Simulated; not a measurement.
# V_Sr in SrCl2 (Fm-3m), charge 0, part 2 of 2

One charge state (0) of a vacancy in SrCl2 (Fm-3m), run in a cell of 54 host atoms with 1 Sr taken out.

Plane-wave PAW DFT, PBEsol; relaxation and single points of a defect supercell.

So far: The structure; Relaxing the atoms, PBEsol.

### 3. Single point

Level of this step: plane-wave PAW DFT, PBEsol; single point of a neutral defect supercell on the structure relaxed with PBEsol.

Defect states can disperse in a cell of this size, so the energy is taken again at a 2×2×2 shifted mesh, on the relaxed structure. This run also reports how far each state near the gap is spread.

The sampling is now a 2×2×2 shifted mesh.

Contents of q0.point/input.yaml:

```yaml
crystal:
  checkpoint: "../q0.relax.run"
  host: checkpoint
basis:
  ecutwfc: 420
  xc_grid: 2
hamiltonian:
  xc: pbesol
kpoints:
  mp_grid: { grid: [2, 2, 2], shift: [0.5, 0.5, 0.5] }
scf:
  occupations: { method: fermi_dirac, width: 0.01 }
  max_iter: 100
output:
  forces: true
  eigenvalues: true
  charged_corrections:
    epsilon: 3.02
    static_epsilon: 7.8
    defect_position: [0.5, 0.333333, 0.666667]
  eigenstates: { localisation: true }
  populations: true
  band_densities: [{ bands: [v1, v1] }, { bands: [c1, c1] }]
  write_density: true
  write_potential: true
  volumetric_format: npy
  elf: true
checkpoint:
  read: "../q0.relax.run"
  write: "../q0.point.run"
  compress: false
  write_wavefunctions: false
  write_every: 100000
```

On the command line:

```
$ dft run input.yaml --threads 4 --pin off --max-ram 14131MiB --backend cpu --events-out ev --progress --plain --runs-dir out
```

Numbers of over 12 decimals in the logs are rounded to 6 here.

Output:

```text
[...]
crystal.checkpoint: the structure is that of <dir>, a `relax` run, at its step 4: its result, under pbesol at a charge of 0 e; 53 atoms read, 0 with a starting moment; crystal.structure_sha256 for this input is
[...]
Crystal: 53 atoms, lattice volume = 1483.219 Å³
Basis set: ecut = 420 eV, 29085 PW (Γ), exchange–correlation on 144×200×200 points (8 copies of the dense FFT grid, shifted against one another)
Bands: 264, of which v1, the nominal top of the filled ones, is band 211 counted from 1 (210 counted from 0)
Symmetry: 1 space group operations
[...]
k-points: 4 of 8 (time reversal used)
[...]
Stability of the state it starts from, as read at its close in the unpolarized treatment: not read negative (Ritz values of 1 − χ₀K, real part plus size of imaginary part, from 1.0 to 1.1, by its mixing steps under no symmetry)
[...]
iter 1 solved again at ethr=3.36e-6 eV; its pass at ethr=3.10e-3 eV (dr2=1.42e-2 eV) is discarded
[...]
SCF iter   8: F=-97682.365214 eV  HF=-97682.365214 eV  |F-HF|=3.08e-8  |Δ(HF+E_count)|=   1.31e-7  Δρ=1.18e-6  dr2=4.83e-8  ethr=2.37e-11  ⟨swp⟩=14.0  Hψ=8932  notcnv=0
SCF 1 converged in 8 iterations: F = -97682.365214 eV  dr2 = 4.83e-8
[...]
SCF converged after 8 iterations
Free energy (F): -97682.365214 eV
[...]
Internal energy: -97682.363346 eV  (E = F + TS)
E sigma→0 (E₀):  -97682.364280 eV
Entropy (-TS):   -0.001868 eV (-0.035 meV/atom)
Fermi energy:    2.933864 eV
[...]
--- Forces (eV/Å), atoms counted from 1 ---
  atom   1  Sr    -0.00530390     0.00206765     0.00338260
  atom   2  Cl     0.00020057     0.00078903     0.00532807
  [... 2 atoms left out ...]
  atom   5  Cl    -0.00431491     0.00453818     0.00600205
  [... 2 atoms left out ...]
  atom   8  Cl     0.00671694     0.00612799     0.00501322
  [... 5 atoms left out ...]
  atom  14  Cl     0.00696834     0.00428898     0.00756183
  [... 3 atoms left out ...]
  atom  18  Cl    -0.01220483    -0.00644809    -0.00695526
  [... 9 atoms left out ...]
  atom  28  Sr    -0.00106679     0.00328059    -0.00277836
  [... 3 atoms left out ...]
  atom  32  Cl     0.00826984     0.00523712     0.00814160
  [... 3 atoms left out ...]
  atom  36  Cl    -0.00728751    -0.00225877    -0.00845675
  [... 5 atoms left out ...]
  atom  42  Cl    -0.00860268    -0.00828455    -0.00191908
  [... 1 atom left out ...]
  atom  44  Cl     0.00163747    -0.00447128    -0.00706775
  [... 3 atoms left out ...]
  atom  48  Sr    -0.00553989    -0.00452638     0.00273446
  [... 5 atoms left out ...]
  max |Σ_I F_I| component: 4.51e-6 eV/Å
--- Band table (eV) ---
[...]
[... further k-points left out ...]
--- Löwdin populations: 53 sites ---
  site symbol       q [e]
     0     Sr      8.3620
     1     Cl      7.7087
  [... 2 atoms left out ...]
     4     Cl      7.6005
  [... 2 atoms left out ...]
     7     Cl      7.6105
  [... 5 atoms left out ...]
    13     Cl      7.6104
  [... 3 atoms left out ...]
    17     Cl      7.6015
  [... 9 atoms left out ...]
    27     Sr      8.3598
  [... 3 atoms left out ...]
    31     Cl      7.6009
  [... 3 atoms left out ...]
    35     Cl      7.6100
  [... 5 atoms left out ...]
    41     Cl      7.6100
  [... 1 atom left out ...]
    43     Cl      7.6008
  [... 3 atoms left out ...]
    47     Sr      8.3598
  [... 5 atoms left out ...]
  spilling = 0.008465 (of n_electrons = 422.000000)
--- Band densities, each state counted as filled ---
  window                                       electrons  max residual (eV)  cut levels
  bands: [v1, v1]                               2.000000             3.3e-9           0
  bands: [c1, c1]                               2.000000             3.1e-6           0
```

Wall time 2.2 min (4 threads of Arm Neoverse V2, shared host); peak memory 6.4 GiB.

Under PBEsol at a 2×2×2 shifted mesh the largest force component on this structure is 0.02 eV/Å.

From eigenstates.tsv, first k-point; energies on the run's zero. The participation number counts the atoms that a state is spread over, of 53; bands count from 0.

| spin | band | energy (eV) | occupation | participation | largest share on | share |
| --- | --- | --- | --- | --- | --- | --- |
| both | 205 | 2.709 | 2.00 | 31.4 | Cl36 | 0.05 |
| both | 206 | 2.785 | 2.00 | 18.8 | Cl5 | 0.10 |
| both | 207 | 2.801 | 2.00 | 10.1 | Cl32 | 0.16 |
| both | 208 | 2.839 | 2.00 | 20.4 | Cl14 | 0.09 |
| both | 209 | 2.856 | 2.00 | 19.8 | Cl44 | 0.08 |
| both | 210 | 2.892 | 1.97 | 26.7 | Cl42 | 0.07 |
| both | 211 | 2.990 | 0.01 | 20.8 | Cl32 | 0.08 |
| both | 212 | 8.571 | 0.00 | 51.9 | Cl46 | 0.02 |
| both | 213 | 8.747 | 0.00 | 42.1 | Sr4 | 0.05 |
| both | 214 | 8.750 | 0.00 | 36.4 | Sr4 | 0.06 |
| both | 215 | 8.755 | 0.00 | 34.7 | Sr1 | 0.06 |

Under PBEsol at the first k-point of a 2×2×2 shifted mesh, the highest filled state is spread over 27 of 53 atoms, and the lowest empty one, 0.10 eV above it, is spread over 21 of 53 atoms.

Löwdin populations of the atoms near the centre, and their excess over far atoms of the same element, which can also hold differences between inequivalent host sites (the log counts sites from 0):

| atom | distance from the centre (Å) | electrons | excess |
| --- | --- | --- | --- |
| Cl42 | 3.07 | 7.610 | -0.089 |
| Cl36 | 3.07 | 7.610 | -0.089 |
| Cl14 | 3.07 | 7.610 | -0.088 |
| Cl8 | 3.07 | 7.610 | -0.088 |
| Cl32 | 3.07 | 7.601 | -0.098 |
| Cl18 | 3.08 | 7.601 | -0.097 |
| Cl5 | 3.09 | 7.601 | -0.098 |
| Cl44 | 3.09 | 7.601 | -0.098 |

Smooth density of the highest filled band in the bc plane at fractional x = 0.500, through the centre, with atoms of Sr within 0.45 Å of it.

Ten steps, logarithmic in the rise over the least value, from '0' (0.00 × 1e-3 Å⁻³) to '9' (9.77 × 1e-3 Å⁻³), each cell a mean:
```
00112345543212110112222211110011123332111
11112456776531011013566532111101235665420
12321246888741134321467764101121124677531
24555313678752356665335664201344311356541
25678753245543478987642333201356642123331
24678876311112468999764201101245664200111
12456776420000136788754310111123443210110
12122233321000002355431111212211111101231
11112345665310000123444331111211112211122
00013467998742000024678764210100134544210
01111467899864223213578886421221024666421
02444236778764356653246776421344312455531
02567642455542257887422444311466642123321
02357764212321147888642112211356764210110
11234554310011124677654210111234554321011
01111111110111111234332111101111121111110
01111122211122211112222211111111222222111
11001245543211210123456543111111245543321
11211135665420011102456764201221134554431
12443212455420023432134554212344312455531
13566542123210024565311233212355543123431
02467664210110023566532011111334555311111
11234554321122212344432100011223344421111
01101111110011210001110011001111111111111
```
Columns run along b (14.7 Å), rows up along c (14.7 Å). Atoms in or near the plane, at fractional coordinates: Sr at (0.00, 0.00), Sr at (0.00, 0.33), Sr at (0.00, 0.67), Sr at (0.33, 0.00), Sr at (0.33, 0.34), Sr at (0.67, 0.00), Sr at (0.66, 0.34), Sr at (0.66, 0.67).

Smooth density of the lowest empty band in the bc plane at fractional x = 0.500, through the centre, with atoms of Sr within 0.45 Å of it.

Ten steps, logarithmic in the rise over the least value, from '0' (0.00 × 1e-3 Å⁻³) to '9' (9.70 × 1e-3 Å⁻³), each cell a mean:
```
00012344442100011111221100000001123332222
11001123443210001012456531000001235666421
22200036788631001221367763100000024677631
34323324799862244333225664200122101456641
34447874357753368864431233101234432123321
23347998522321268997432101100234443211110
01224787641000036788631110121012233210111
00001234321000001344320000011000000000011
21000135654200000135554101001100111110001
11011236898641000146898522211110123332210
01111234799863244324799744421111023444320
02343124446763368874356634431344311233321
02467631332221268998511213432467652001110
01357764111100025676520001221367765310000
00023454210000012344432100111235555321000
00000011111120001234433210002212222110000
00000011110010111111222211221111122221000
00000022332100011113466643211000234554310
01210013444210011101467775311111124666531
13444201344310023321135665311344312455531
13577642112210013443201233211356653123321
13567764210100012344310011101246665310111
22235554211110001223210000000123444310001
11111222111110111000000000000000111111110
```
Columns run along b (14.7 Å), rows up along c (14.7 Å). Atoms in or near the plane, at fractional coordinates: Sr at (0.00, 0.00), Sr at (0.00, 0.33), Sr at (0.00, 0.67), Sr at (0.33, 0.00), Sr at (0.33, 0.34), Sr at (0.67, 0.00), Sr at (0.66, 0.34), Sr at (0.66, 0.67).

Valence density in the bc plane at fractional x = 0.500, through the centre, with atoms of Sr within 0.45 Å of it. It is the smooth field of the valence electrons, not physical close to the nuclei.

Ten even steps from '0' (0.0 e/Å³) to '9' (2.6 e/Å³), each cell a mean:
```
89720000000158995100000002789830000000038
34310001110002342100011000123310000110001
00000000111000000000011110000000000111100
00000000000000000000000110000000000011100
00011100000000000111000000000011100000000
00011100000000000111100000000001110000000
42000000000000000000000025652000000000256
88400000000000000000000027988510000000389
89720000000000000000000002789830000000037
34310000100000000000001000123310000110001
00000001111000000000001110000000000111100
00000000011000000000000110000000000011100
00011100000000000110000000000011100000000
00011110000010000111100001000001110000000
42000000001466410001000025752000000000356
88300000001598872000000027978510000000389
89620000000158994100000002689720000000037
33310001110001332000011000023310000110001
00000000111000000000011110000000000121100
00000000011000000000000110000000000011100
00011100000000001111000000000011100000000
00011110000000000111100000000011110000000
41000000001365310000000025652000000000256
88300000001598862000000027988510000000389
```
Columns run along b (14.7 Å), rows up along c (14.7 Å). Atoms in or near the plane, at fractional coordinates: Sr at (0.00, 0.00), Sr at (0.00, 0.33), Sr at (0.00, 0.67), Sr at (0.33, 0.00), Sr at (0.33, 0.34), Sr at (0.67, 0.00), Sr at (0.66, 0.34), Sr at (0.66, 0.67).

### 4. Summary of results

| Property | Result |
| --- | --- |
| charge | 0 |
| total moment | none, the run has no spin polarisation |
| energy gained in the first finished relaxation of this state as set up | 0.31 eV, from the randomly displaced start |
| largest displacement from the ideal sites | 0.10 Å |
| atoms nearest to the centre | Cl 3.07, Cl 3.07, Cl 3.07, Cl 3.07, Cl 3.07, Cl 3.08, Cl 3.09, Cl 3.09 Å |
| highest filled state at the first k-point | spread over 27 of 53 atoms |
| lowest empty state at the first k-point | 0.10 eV above it, spread over 21 of 53 atoms |

**Reading.** At charge 0 the cell relaxes by 0.31 eV from its start (a figure that depends in part on that start) in its first finished relaxation; after the last one (PBEsol) atoms stand up to 0.10 Å from the ideal sites; at the first k-point the highest filled state is spread over 27 of 53 atoms and the lowest empty one lies 0.10 eV above it. place-levels (PBEsol) holds charge 0 at 0 μB (lowest) and 2 μB (0.03 eV over the lowest), and puts (+1/0) at 0.00 eV (with band filling) and (0/−1) at 0.23 eV above the valence top, with a gap of 5.25 eV. The energy fell by 0.314 eV from the randomly displaced start; against the sites as typed, Cl44 ends farthest off, by 0.10 Å. What this leaves open: PBEsol makes the gap too small and tends to spread out bound carriers.

[Logs are printed without paths, hosts, clocks, repeated set-up lines and the standing remarks that a program may print on its own settings, such as how far it seeks lower states.]

[Hosts, paths, dates, database ids (printed as entryN), source tags and the programs' standing remarks are cut or masked in the printed files.]

[A defect's name tells the site on which it was built; relaxed atoms can leave that site.]

[For some hosts the program warned that the k-mesh of the response run may be too coarse for force constants and the static dielectric constant; such warnings are not shown here.]
